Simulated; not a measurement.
# MgF2: valence-band photoemission, part 2 of 3

Wanted: projected DOS of MgF2, weighted into photoemission and X-ray emission spectra, at several levels of theory.

DFT, PBE, plane-wave PAW, default files, scalar-relativistic (the session's first sound run).

So far. Step 2 (Self-consistent run, DOS and bands): At this lattice the functional leaves a pressure of 4.5 GPa, which widens the bands against the functional's own equilibrium.

**3. With r²SCAN**

This step: DFT, r2SCAN, plane-wave PAW, default files, scalar-relativistic.

The run is repeated with r²SCAN on the same cell, to see how much the levels hang on the functional.

File input.yaml:

```yaml
crystal:
  lattice:
    - [4.625, 0.0, 0.0]
    - [0.0, 4.625, 0.0]
    - [0.0, 0.0, 3.052]
  atoms:
    - { symbol: Mg, position: [0.5, 0.5, 0.5] }
    - { symbol: Mg, position: [0.0, 0.0, 0.0] }
    - { symbol: F, position: [0.803, 0.197, 0.5] }
    - { symbol: F, position: [0.697, 0.697, 0.0] }
    - { symbol: F, position: [0.197, 0.803, 0.5] }
    - { symbol: F, position: [0.303, 0.303, 0.0] }
kpoints:
  mp_grid: { grid: [6, 6, 8] }
  band_path:
    path:
      - [[0.0, 0.0, 0.0], [0.0, 0.5, 0.0], [0.5, 0.5, 0.0], [0.0, 0.0, 0.0], [0.0, 0.0, 0.5], [0.0, 0.5, 0.5], [0.5, 0.5, 0.5], [0.0, 0.0, 0.5]]
      - [[0.0, 0.5, 0.0], [0.0, 0.5, 0.5]]
      - [[0.5, 0.5, 0.0], [0.5, 0.5, 0.5]]
    npoints: 10
scf:
  occupations: { method: fermi_dirac, width: 0.02 }
  n_extra_bands: 16
hamiltonian:
  xc: r2scan
  pseudopotentials: { kind: paw }
output:
  forces: true
  stress: true
  dos:
    projected: true
    de: 0.05
    e_range: [-30, 12]
    nscf_kmesh: { grid: [10, 10, 14] }
  fatbands: true
```

Launch:

```sh
$ dft run input.yaml --threads 2 --pin off --max-ram 4096MiB --backend cpu --events-out ev --progress --plain --runs-dir out
```

Numbers of over 12 decimals in the logs are rounded to 6 here.

Log:

```text
[...]
Crystal: 6 atoms, lattice volume = 65.284 Å³
Basis set: ecut = 500 eV, 1679 PW (Γ), exchange–correlation on 144×144×96 points (64 copies of the dense FFT grid, shifted against one another)
Bands: 40, of which v1, the nominal top of the filled ones, is band 24 counted from 1 (23 counted from 0)
Symmetry: 16 space group operations
[...]
k-points: 50 of 288
[...]
SCF iter   1: F=—  HF=-7103.123246 eV  |F-HF|=—  |Δ(HF+E_count)|=         —  Δρ=8.89e-3  dr2=3.28e-2  dr2_τ=1.43e-1  ethr=1.77e-3  ⟨swp⟩=6.0  Hψ=9588  notcnv=0  defer=177
[...]
SCF iter   6: F=-7103.246706 eV  HF=-7103.246706 eV  |F-HF|=6.37e-9  |Δ(HF+E_count)|=   6.45e-7  Δρ=6.19e-6  dr2=6.44e-9  dr2_τ=3.18e-9  ethr=2.08e-10  ⟨swp⟩=10.9  Hψ=10934  notcnv=0
SCF 1 converged in 6 iterations: F = -7103.246706 eV  dr2 = 6.44e-9
[...]
NSCF: frozen V_eff on 93 k-points
[...]
SCF converged after 6 iterations
Free energy (F): -7103.246706 eV
[...]
Internal energy: -7103.246706 eV  (E = F + TS)
E sigma→0 (E₀):  -7103.246706 eV
Fermi energy:    5.800968 eV
[...]
--- Forces (eV/Å), atoms counted from 1 ---
  atom   1  Mg     0.00000000     0.00000000     0.00000000
  atom   2  Mg     0.00000000    -0.00000000     0.00000000
  atom   3  F      0.00247791    -0.00247791     0.00000000
  atom   4  F     -0.00247791    -0.00247791     0.00000000
  atom   5  F     -0.00247791     0.00247791     0.00000000
  atom   6  F      0.00247791     0.00247791     0.00000000
  max |Σ_I F_I| component: 4.34e-19 eV/Å
--- Stress (GPa, compression-positive) ---
       -0.280910       0.000000       0.000000
        0.000000      -0.280910       0.000000
        0.000000       0.000000      -0.492089
  P = ⅓ Tr σ = -0.3513 GPa (-3.513 kbar)
--- Band table (eV; the first three rows and the last of 50) ---
  k-point 0: bands = [... 20 lower, 1.0642, 1.4618, 1.4618, 1.7762, 9.8220, 15.0687, 15.0687, 16.6075, ... 12 higher]
  k-point 1: bands = [... 20 lower, 0.7829, 1.4091, 1.4091, 1.6998, 10.2866, 15.4295, 15.4295, 16.8153, ... 12 higher]
  k-point 2: bands = [... 20 lower, 0.1885, 1.2599, 1.2599, 1.4704, 11.4699, 16.3380, 16.3380, 16.9125, ... 12 higher]
  k-point 49: bands = [... 20 lower, 1.1581, 1.1581, 1.3000, 1.3000, 16.0657, 16.0657, 16.3724, 16.3724, ... 12 higher]
```

It took 9.9 s on 2 threads of AMD EPYC 9R45, shared host; peak memory 0.63 GiB; 19 s of CPU time.

This step gave:

```
free energy                                    : -7103.2467 eV
Fermi energy                                   : 5.801 eV
pressure                                       : -0.3513 GPa
gap on the k-mesh                              : 8.046 eV
share of occupied states in no projected shell : 0.0054 of the occupied states in the window
gap on the path                                : 8.046 eV
least direct gap on the path                   : 8.046 eV
```

The electronic bands at the labelled points (eV, zero at the valence-band maximum; v1 is the highest filled band, c1 the lowest empty one):

```csv
point,v4,v3,v2,v1
Γ,-0.71,-0.31,-0.31,0.00
halfway,-0.81,-0.79,-0.36,-0.14
X,-0.97,-0.97,-0.38,-0.38
halfway,-1.06,-1.06,-0.52,-0.52
M,-0.93,-0.93,-0.78,-0.78
halfway,-1.05,-0.87,-0.49,-0.27
Γ,-0.71,-0.31,-0.31,0.00
halfway,-1.59,-0.52,-0.52,-0.31
Z,-1.15,-1.15,-0.86,-0.86
halfway,-0.94,-0.94,-0.77,-0.77
R,-0.73,-0.73,-0.67,-0.67
halfway,-0.72,-0.72,-0.57,-0.57
A,-0.62,-0.62,-0.48,-0.48
halfway,-0.88,-0.76,-0.70,-0.70
Z,-1.15,-1.15,-0.86,-0.86
jump to X,-0.97,-0.97,-0.38,-0.38
halfway,-0.91,-0.91,-0.48,-0.48
R,-0.73,-0.73,-0.67,-0.67
jump to M,-0.93,-0.93,-0.78,-0.78
halfway,-0.70,-0.70,-0.62,-0.62
A,-0.62,-0.62,-0.48,-0.48
```

Of the projections kept (Mg s, F p, not projected), the largest for each band there; the rest of the weight can lie on other orbitals:

| point | v4 | v3 | v2 | v1 |
| --- | --- | --- | --- | --- |
| Γ | F p 1.00 | F p 1.00 | F p 1.00 | F p 1.00 |
| X | F p 0.99 | F p 0.99 | F p 1.00 | F p 1.00 |
| M | F p 0.99 | F p 0.99 | F p 0.99 | F p 0.99 |
| Γ | F p 1.00 | F p 1.00 | F p 1.00 | F p 1.00 |
| Z | F p 0.99 | F p 0.99 | F p 0.99 | F p 0.99 |
| R | F p 0.99 | F p 0.99 | F p 1.00 | F p 1.00 |

The DOS has structure finer than the step of the table below, so its rows give means over 1 eV, whole bins alone (the curve runs from -23.3 to 16.0 eV). Peaks (eV: height): total -21.2: 11.5, -21.0: 32.8, -1.2: 15.8, -0.5: 13.2; F 2p -3.3: 5.25, -1.2: 15.6, -0.5: 13.1; Mg 3s -21.3: 0.657, -3.3: 0.359, 12.1: 0.557, 14.9: 0.533; Mg 3p* 14.0: 1.44, 15.0: 2.24; F 2s -21.2: 11.0, -21.0: 32.6.

* holds the states left over by the projection beside any projected weight of its own. Table of DOS by E, zero at the valence-band maximum; means over each step; values in states/eV/cell:

```
E (eV)   total     F 2p   Mg 3s   Mg 3p*     F 2s
   -22   0.766   6.7e-4   0.128   3.0e-4    0.636
   -21    7.23  0.00838   0.197  0.00420     7.01
   -20       0        0       0        0        0
   -19       0        0       0        0        0
   -18       0        0       0        0        0
   -17       0        0       0        0        0
   -16       0        0       0        0        0
   -15       0        0       0        0        0
   -14       0        0       0        0        0
   -13       0        0       0        0        0
   -12       0        0       0        0        0
   -11       0        0       0        0        0
   -10       0        0       0        0        0
    -9       0        0       0        0        0
    -8       0        0       0        0        0
    -7       0        0       0        0        0
    -6       0        0       0        0        0
    -5       0        0       0        0        0
    -4   0.639    0.583  0.0489  0.00383  0.00321
    -3    4.81     4.56   0.186   0.0437   0.0218
    -2    6.40     6.25  0.0755   0.0583   0.0181
    -1    10.2     10.1  0.0150   0.0640  0.00561
     0    1.98     1.97  4.1e-4  0.00683   5.2e-4
     1       0        0       0        0        0
     2       0        0       0        0        0
     3       0        0       0        0        0
     4       0        0       0        0        0
     5       0        0       0        0        0
     6       0        0       0        0        0
     7       0        0       0        0        0
     8  0.0309   6.0e-4  0.0232   3.2e-4  0.00673
     9   0.213   0.0108   0.159  0.00415   0.0390
    10   0.396   0.0290   0.293   0.0187   0.0544
    11   0.614   0.0475   0.437   0.0729   0.0570
    12   0.914   0.0584   0.539    0.270   0.0464
    13    1.35   0.0568   0.527    0.738   0.0303
    14    1.67   0.0395   0.329     1.28   0.0160
    15    2.23   0.0548   0.424     1.74   0.0132
```

Side by side:

| quantity | this run | base run | difference |
| --- | --- | --- | --- |
| gap on the path (eV) | 8.0458 | 7.1344 | 0.911 |
| least direct gap on the path (eV) | 8.0458 | 7.1344 | 0.911 |
| gap on the k-mesh (eV) | 8.0458 | 7.1344 | 0.911 |

One result that differs is the gap on the path, 8.05 eV against 7.13 eV.

At this level the gap is 8.05 eV on the path.

**4. With LDA**

This step: DFT, LDA, plane-wave PAW, default files, scalar-relativistic.

The run is repeated with LDA on the same cell, to see how much the levels hang on the functional.

Changes to input.yaml since step 3:

```diff
@@ -24,3 +24,3 @@
 hamiltonian:
-  xc: r2scan
+  xc: lda
   pseudopotentials: { kind: paw }
```

Log:

```text
[...]
Crystal: 6 atoms, lattice volume = 65.284 Å³
Basis set: ecut = 420 eV, 1259 PW (Γ)
Bands: 40, of which v1, the nominal top of the filled ones, is band 24 counted from 1 (23 counted from 0)
Symmetry: 16 space group operations
[...]
k-points: 50 of 288
[...]
SCF iter   1: F=—  HF=-6988.716484 eV  |F-HF|=—  |Δ(HF+E_count)|=         —  Δρ=2.13e-2  dr2=2.03e-1  ethr=1.77e-3  ⟨swp⟩=6.0  Hψ=9407  notcnv=0  defer=170
[...]
SCF iter   7: F=-6988.644692 eV  HF=-6988.644692 eV  |F-HF|=2.84e-10  |Δ(HF+E_count)|=   6.97e-8  Δρ=1.47e-6  dr2=7.84e-10  ethr=2.08e-10  ⟨swp⟩=9.8  Hψ=9519  notcnv=0
SCF 1 converged in 7 iterations: F = -6988.644692 eV  dr2 = 7.84e-10
[...]
SCF converged after 7 iterations
Free energy (F): -6988.644692 eV
[...]
Internal energy: -6988.644692 eV  (E = F + TS)
E sigma→0 (E₀):  -6988.644692 eV
Fermi energy:    5.425245 eV
[...]
--- Forces (eV/Å), atoms counted from 1 ---
  atom   1  Mg     0.00000000     0.00000000     0.00000000
  atom   2  Mg     0.00000000    -0.00000000     0.00000000
  atom   3  F      0.04187489    -0.04187489     0.00000000
  atom   4  F     -0.04187489    -0.04187489     0.00000000
  atom   5  F     -0.04187489     0.04187489     0.00000000
  atom   6  F      0.04187489     0.04187489     0.00000000
  max |Σ_I F_I| component: 2.78e-17 eV/Å
--- Stress (GPa, compression-positive) ---
       -4.384473       0.000000       0.000000
        0.000000      -4.384473       0.000000
        0.000000       0.000000      -4.768242
  P = ⅓ Tr σ = -4.5124 GPa (-45.124 kbar)
--- Band table (eV; the first three rows and the last of 50) ---
  k-point 0: bands = [... 20 lower, 1.2915, 1.7018, 1.7018, 2.0294, 8.8178, 13.8895, 13.8895, 15.3187, ... 12 higher]
  k-point 1: bands = [... 20 lower, 0.9875, 1.6485, 1.6485, 1.9515, 9.2880, 14.2413, 14.2413, 15.5259, ... 12 higher]
  k-point 2: bands = [... 20 lower, 0.3841, 1.4969, 1.4969, 1.7160, 10.4599, 15.1198, 15.1198, 15.6480, ... 12 higher]
  k-point 49: bands = [... 20 lower, 1.4090, 1.4090, 1.5384, 1.5384, 14.9473, 14.9473, 14.9678, 14.9678, ... 12 higher]
```

It took 5.5 s on 2 threads; peak memory 0.49 GiB.

This step gave:

- free energy: -6988.6447 eV
- Fermi energy: 5.425 eV
- pressure: -4.512 GPa
- gap on the k-mesh: 6.788 eV
- share of occupied states in no projected shell: 0.0065 of the occupied states in the window
- gap on the path: 6.788 eV
- least direct gap on the path: 6.788 eV

Electronic bands along the path, in eV, zero at the valence-band maximum; v1 is the highest filled band, c1 the lowest empty one:

```csv
point,v4,v3,v2,v1
Γ,-0.74,-0.33,-0.33,0.00
halfway,-0.85,-0.81,-0.37,-0.15
X,-0.99,-0.99,-0.39,-0.39
halfway,-1.09,-1.09,-0.53,-0.53
M,-0.97,-0.97,-0.79,-0.79
halfway,-1.09,-0.90,-0.50,-0.28
Γ,-0.74,-0.33,-0.33,0.00
halfway,-1.65,-0.53,-0.53,-0.31
Z,-1.19,-1.19,-0.88,-0.88
halfway,-0.97,-0.97,-0.79,-0.79
R,-0.75,-0.75,-0.68,-0.68
halfway,-0.73,-0.73,-0.58,-0.58
A,-0.62,-0.62,-0.49,-0.49
halfway,-0.90,-0.78,-0.72,-0.71
Z,-1.19,-1.19,-0.88,-0.88
jump to X,-0.99,-0.99,-0.39,-0.39
halfway,-0.94,-0.94,-0.49,-0.49
R,-0.75,-0.75,-0.68,-0.68
jump to M,-0.97,-0.97,-0.79,-0.79
halfway,-0.71,-0.71,-0.64,-0.64
A,-0.62,-0.62,-0.49,-0.49
```

Of the projections kept (Mg s, F p, not projected), the largest for each band there; the rest of the weight can lie on other orbitals:

| point | v4 | v3 | v2 | v1 |
| --- | --- | --- | --- | --- |
| Γ | F p 1.00 | F p 1.00 | F p 1.00 | F p 1.00 |
| X | F p 0.99 | F p 0.99 | F p 0.99 | F p 0.99 |
| M | F p 0.99 | F p 0.99 | F p 0.99 | F p 0.99 |
| Γ | F p 1.00 | F p 1.00 | F p 1.00 | F p 1.00 |
| Z | F p 0.99 | F p 0.99 | F p 0.99 | F p 0.99 |
| R | F p 0.99 | F p 0.99 | F p 1.00 | F p 1.00 |

The DOS has structure finer than the step of the table below, so its rows give means over 1 eV, whole bins alone (the curve runs from -21.9 to 15.3 eV). Peaks (eV: height): total -19.7: 11.0, -19.5: 34.7, -1.3: 15.1, -0.6: 12.7; F 2p -3.5: 4.99, -1.3: 14.9, -0.6: 12.7; Mg 3s -19.9: 0.678, -3.5: 0.398, 10.9: 0.613, 13.3: 0.616; Mg 3p* 13.4: 2.28; F 2s -19.7: 10.7, -19.5: 34.5.

* holds the states left over by the projection beside any projected weight of its own. DOS against E, zero at the valence-band maximum; means over each step; values in states/eV/cell:

| E (eV) | total | F 2p | Mg 3s | Mg 3p* | F 2s |
| --- | --- | --- | --- | --- | --- |
| -21 | 0 | 0 | 0 | 0 | 0 |
| -20 | 5.38 | 0.00886 | 0.347 | 0.00340 | 5.01 |
| -19 | 2.62 | 0.00231 | 0.00858 | 0.00115 | 2.60 |
| -18 | 0 | 0 | 0 | 0 | 0 |
| -17 | 0 | 0 | 0 | 0 | 0 |
| -16 | 0 | 0 | 0 | 0 | 0 |
| -15 | 0 | 0 | 0 | 0 | 0 |
| -14 | 0 | 0 | 0 | 0 | 0 |
| -13 | 0 | 0 | 0 | 0 | 0 |
| -12 | 0 | 0 | 0 | 0 | 0 |
| -11 | 0 | 0 | 0 | 0 | 0 |
| -10 | 0 | 0 | 0 | 0 | 0 |
| -9 | 0 | 0 | 0 | 0 | 0 |
| -8 | 0 | 0 | 0 | 0 | 0 |
| -7 | 0 | 0 | 0 | 0 | 0 |
| -6 | 0 | 0 | 0 | 0 | 0 |
| -5 | 0 | 0 | 0 | 0 | 0 |
| -4 | 1.21 | 1.09 | 0.0987 | 0.00948 | 0.00772 |
| -3 | 4.71 | 4.45 | 0.180 | 0.0563 | 0.0265 |
| -2 | 6.39 | 6.22 | 0.0763 | 0.0707 | 0.0212 |
| -1 | 9.86 | 9.77 | 0.0148 | 0.0672 | 0.00640 |
| 0 | 1.83 | 1.82 | 4.0e-4 | 0.00645 | 5.9e-4 |
| 1 | 0 | 0 | 0 | 0 | 0 |
| 2 | 0 | 0 | 0 | 0 | 0 |
| 3 | 0 | 0 | 0 | 0 | 0 |
| 4 | 0 | 0 | 0 | 0 | 0 |
| 5 | 0 | 0 | 0 | 0 | 0 |
| 6 | 0 | 0 | 0 | 0 | 0 |
| 7 | 0.0684 | 0.00231 | 0.0500 | 6.8e-4 | 0.0154 |
| 8 | 0.263 | 0.0185 | 0.191 | 0.00546 | 0.0480 |
| 9 | 0.468 | 0.0424 | 0.338 | 0.0252 | 0.0625 |
| 10 | 0.729 | 0.0650 | 0.499 | 0.102 | 0.0629 |
| 11 | 1.08 | 0.0762 | 0.598 | 0.361 | 0.0487 |
| 12 | 1.73 | 0.0665 | 0.499 | 1.13 | 0.0277 |
| 13 | 1.95 | 0.0553 | 0.368 | 1.51 | 0.0154 |
| 14 | 2.03 | 0.0551 | 0.279 | 1.68 | 0.00835 |

Simulated valence spectra by photon energy, shown to 13 eV, since a deeper line would dwarf them at some energies; the 100 % can be that line's tail at the edge; this run's widths, added to any smearing of the DOS itself: Gaussian 0.6 eV, Lorentzian 0.05 eV plus 0.08 an eV of depth. The intensity by binding energy, zero at the valence-band maximum; values in % of the maximum within 13 eV:

| binding energy (eV) | 21.2 eV | 150 eV | 900 eV | 1486.7 eV | 8047.8 eV |
| --- | --- | --- | --- | --- | --- |
| -1.0 | 1.22 | 1.27 | 1.53 | 1.70 | 3.38 |
| -0.5 | 2.64 | 2.70 | 2.96 | 3.13 | 4.85 |
| 0.0 | 19.7 | 19.7 | 19.8 | 19.9 | 20.7 |
| 0.5 | 82.8 | 82.7 | 82.4 | 82.1 | 79.2 |
| 1.0 | 95.1 | 95.1 | 94.9 | 94.8 | 93.0 |
| 1.5 | 95.0 | 95.1 | 95.3 | 95.5 | 97.2 |
| 2.0 | 68.2 | 68.4 | 69.6 | 70.5 | 79.3 |
| 2.5 | 54.6 | 54.9 | 56.6 | 57.9 | 70.7 |
| 3.0 | 45.5 | 45.8 | 47.9 | 49.5 | 65.7 |
| 3.5 | 33.5 | 33.8 | 36.2 | 38.0 | 57.2 |
| 4.0 | 13.2 | 13.4 | 14.7 | 15.7 | 25.8 |
| 4.5 | 3.63 | 3.75 | 4.42 | 4.89 | 9.67 |
| 5.0 | 1.57 | 1.68 | 2.24 | 2.63 | 6.47 |
| 5.5 | 0.951 | 1.07 | 1.63 | 2.02 | 5.81 |
| 6.0 | 0.658 | 0.781 | 1.37 | 1.78 | 5.70 |
| 6.5 | 0.488 | 0.619 | 1.25 | 1.68 | 5.83 |
| 7.0 | 0.379 | 0.520 | 1.19 | 1.65 | 6.09 |
| 7.5 | 0.303 | 0.456 | 1.18 | 1.67 | 6.45 |
| 8.0 | 0.249 | 0.415 | 1.20 | 1.73 | 6.91 |
| 8.5 | 0.209 | 0.389 | 1.24 | 1.83 | 7.46 |
| 9.0 | 0.177 | 0.375 | 1.31 | 1.95 | 8.10 |
| 9.5 | 0.153 | 0.370 | 1.40 | 2.10 | 8.86 |
| 10.0 | 0.133 | 0.373 | 1.51 | 2.28 | 9.76 |
| 10.5 | 0.117 | 0.384 | 1.64 | 2.51 | 10.8 |
| 11.0 | 0.104 | 0.402 | 1.81 | 2.77 | 12.1 |
| 11.5 | - | 0.428 | 2.01 | 3.10 | 13.5 |
| 12.0 | - | 0.464 | 2.26 | 3.49 | 15.3 |
| 12.5 | - | 0.510 | 2.57 | 3.97 | 17.5 |

Spectra as before, but with a recipe of its own (widths, and in some runs the light), which changes peak heights and what is resolved: Gaussian 0.6 eV, Lorentzian 0.05 eV plus 0.08 times the binding energy, unpolarised light, analyser at 45°, Fermi edge at 20 K; some photon energies differ too.

Side by side:

```
                         quantity  this run  base run  difference
             gap on the path (eV)    6.7884    7.1344      -0.346
least direct gap on the path (eV)    6.7884    7.1344      -0.346
           gap on the k-mesh (eV)    6.7884    7.1344      -0.346
```

The two runs differ clearly in the gap on the k-mesh: 6.79 eV against 7.13 eV.

At this level the gap is 6.79 eV on the path.

**5. Other settings: accuracy = "medium"**

This step: DFT, PBE, plane-wave PAW, default files, scalar-relativistic; changed: accuracy = "medium".

Some settings are changed to see whether the read-outs move.

input.yaml, the sections that differ from step 4:

```yaml
kpoints:
  mp_grid: { grid: [6, 6, 8] }
hamiltonian:
  xc: pbe
  pseudopotentials: { kind: paw }
output:
  forces: true
  stress: true
  dos:
    projected: true
    de: 0.05
    e_range: [-30, 12]
    nscf_kmesh: { grid: [10, 10, 14] }
accuracy: medium
# crystal, scf: as in step 4
```

Log:

```text
[...]
Crystal: 6 atoms, lattice volume = 65.284 Å³
Basis set: ecut = 420 eV, 1259 PW (Γ), exchange–correlation on 64×64×48 points (8 copies of the dense FFT grid, shifted against one another)
Bands: 40, of which v1, the nominal top of the filled ones, is band 24 counted from 1 (23 counted from 0)
Symmetry: 16 space group operations
[...]
k-points: 50 of 288
[...]
SCF iter   1: F=—  HF=-7091.069761 eV  |F-HF|=—  |Δ(HF+E_count)|=         —  Δρ=6.86e-4  dr2=1.79e-4  ethr=1.77e-3  ⟨swp⟩=6.0  Hψ=9383  notcnv=0  defer=168
[...]
SCF iter   6: F=-7091.070006 eV  HF=-7091.070006 eV  |F-HF|=8.02e-9  |Δ(HF+E_count)|=   3.79e-7  Δρ=6.91e-6  dr2=1.44e-8  ethr=2.08e-10  ⟨swp⟩=10.0  Hψ=10318  notcnv=0
SCF 1 converged in 6 iterations: F = -7091.070006 eV  dr2 = 1.44e-8
[...]
SCF converged after 6 iterations
Free energy (F): -7091.070006 eV
[...]
Internal energy: -7091.070006 eV  (E = F + TS)
E sigma→0 (E₀):  -7091.070006 eV
Fermi energy:    6.008607 eV
[...]
--- Forces (eV/Å), atoms counted from 1 ---
  atom   1  Mg     0.00000000     0.00000000     0.00000000
  atom   2  Mg     0.00000000    -0.00000000     0.00000000
  atom   3  F     -0.01653683     0.01653683     0.00000000
  atom   4  F      0.01653683     0.01653683     0.00000000
  atom   5  F      0.01653683    -0.01653683     0.00000000
  atom   6  F     -0.01653683    -0.01653683     0.00000000
  max |Σ_I F_I| component: 3.47e-18 eV/Å
--- Stress (GPa, compression-positive) ---
        4.448636       0.000000       0.000000
        0.000000       4.448636       0.000000
        0.000000       0.000000       4.752549
  P = ⅓ Tr σ = 4.5499 GPa (45.499 kbar)
--- Band table (eV; the first three rows and the last of 50) ---
  k-point 0: bands = [... 20 lower, 1.7170, 2.1202, 2.1202, 2.4396, 9.5740, 14.7306, 14.7306, 16.2106, ... 12 higher]
  k-point 1: bands = [... 20 lower, 1.4262, 2.0685, 2.0685, 2.3640, 10.0388, 15.0815, 15.0815, 16.4122, ... 12 higher]
  k-point 2: bands = [... 20 lower, 0.8413, 1.9214, 1.9214, 2.1365, 11.2086, 15.9630, 15.9630, 16.5133, ... 12 higher]
  k-point 49: bands = [... 20 lower, 1.8323, 1.8323, 1.9617, 1.9617, 15.7851, 15.7851, 15.7920, 15.7920, ... 12 higher]
```

Run time: 3.8 s. Hardware: 2 threads; peak memory 0.5 GiB; 7.2 s of CPU time.

Numbers from this step:

| Item | Value |
| --- | --- |
| free energy | -7091.0700 eV |
| Fermi energy | 6.009 eV |
| pressure | 4.550 GPa |
| gap on the k-mesh | 7.134 eV |
| share of occupied states in no projected shell | 0.0057 of the occupied states in the window |

Maxima picked by a test of local sharpness, so broad peaks and shoulders can be missing; peaks within 0.45 eV of a curve's cut are left out. Valence peaks, by row:

| photon energy (eV) | binding energy (eV) | height (% of the maximum within 13 eV) | main shell | its share (%) |
| --- | --- | --- | --- | --- |
| 21.2 | 3.271 | 38.83 | F 2p | 99.18 |
| 21.2 | 2.721 | 44.86 | F 2p | 99.68 |
| 21.2 | 1.271 | 100 | F 2p | 99.96 |
| 21.2 | 0.6214 | 89.68 | F 2p | 99.98 |
| 40.8 | 19.87 | 24.08 | F 2s | 99.12 |
| 40.8 | 3.271 | 38.74 | F 2p | 99.38 |
| 40.8 | 2.721 | 44.84 | F 2p | 99.71 |
| 40.8 | 1.271 | 100 | F 2p | 99.94 |
| 40.8 | 0.6214 | 89.67 | F 2p | 99.97 |
| 60 | 19.87 | 46.41 | F 2s | 99.55 |
| 60 | 3.271 | 38.78 | F 2p | 99.26 |
| 60 | 2.721 | 44.86 | F 2p | 99.64 |
| 60 | 1.271 | 100 | F 2p | 99.92 |
| 60 | 0.6214 | 89.66 | F 2p | 99.96 |
| 1487 | 19.87 | 2317 | F 2s | 99.88 |
| 1487 | 3.271 | 49.48 | F 2p | 75.9 |
| 1487 | 2.721 | 50.18 | F 2p | 86.91 |
| 1487 | 1.271 | 100 | F 2p | 97.49 |
| 1487 | 0.6214 | 88.53 | F 2p | 98.77 |
| 5950 | 19.87 | 10861 | F 2s | 99.86 |
| 5950 | 3.321 | 97.62 | Mg 3s | 39.46 |
| 5950 | 2.721 | 73.15 | F 2p | 53.68 |
| 5950 | 2.121 | 79.34 | F 2p | 58.46 |
| 5950 | 1.271 | 100 | F 2p | 87.78 |
| 5950 | 0.6214 | 83.93 | F 2p | 93.81 |

Spectra as before, but with a recipe of its own (widths, and in some runs the light), which changes peak heights and what is resolved: Gaussian 0.1 eV, Lorentzian 0.2 eV plus 0 times the binding energy, linear light, analyser at 0°, Fermi edge at 77 K; some photon energies differ too.

Side by side:

| quantity | this run | base run | difference |
| --- | --- | --- | --- |
| gap on the k-mesh (eV) | 7.1344 | 7.1344 | 3.0e-14 |

The gap on the k-mesh moves by 0.00 eV at most against the base run, and the converged energy is the same to the last digits.

[end of part 2 of 3]

[Logs are printed without paths, hosts, clocks, repeated set-up lines and the standing remarks that a program may print on its own settings, such as how far it seeks lower states.]

[Hosts, paths, dates, database ids (printed as entryN), source tags and the programs' standing remarks are cut or masked in the printed files.]

[Maps of the electrostatic potential energy from the program leave out the sawtooth potential of an applied field or a dipole correction, so their vacuum need not be flat; work functions include it.]

[Peak lists hold at most the 14 tallest peaks of each spectrum; further lines can be left out.]
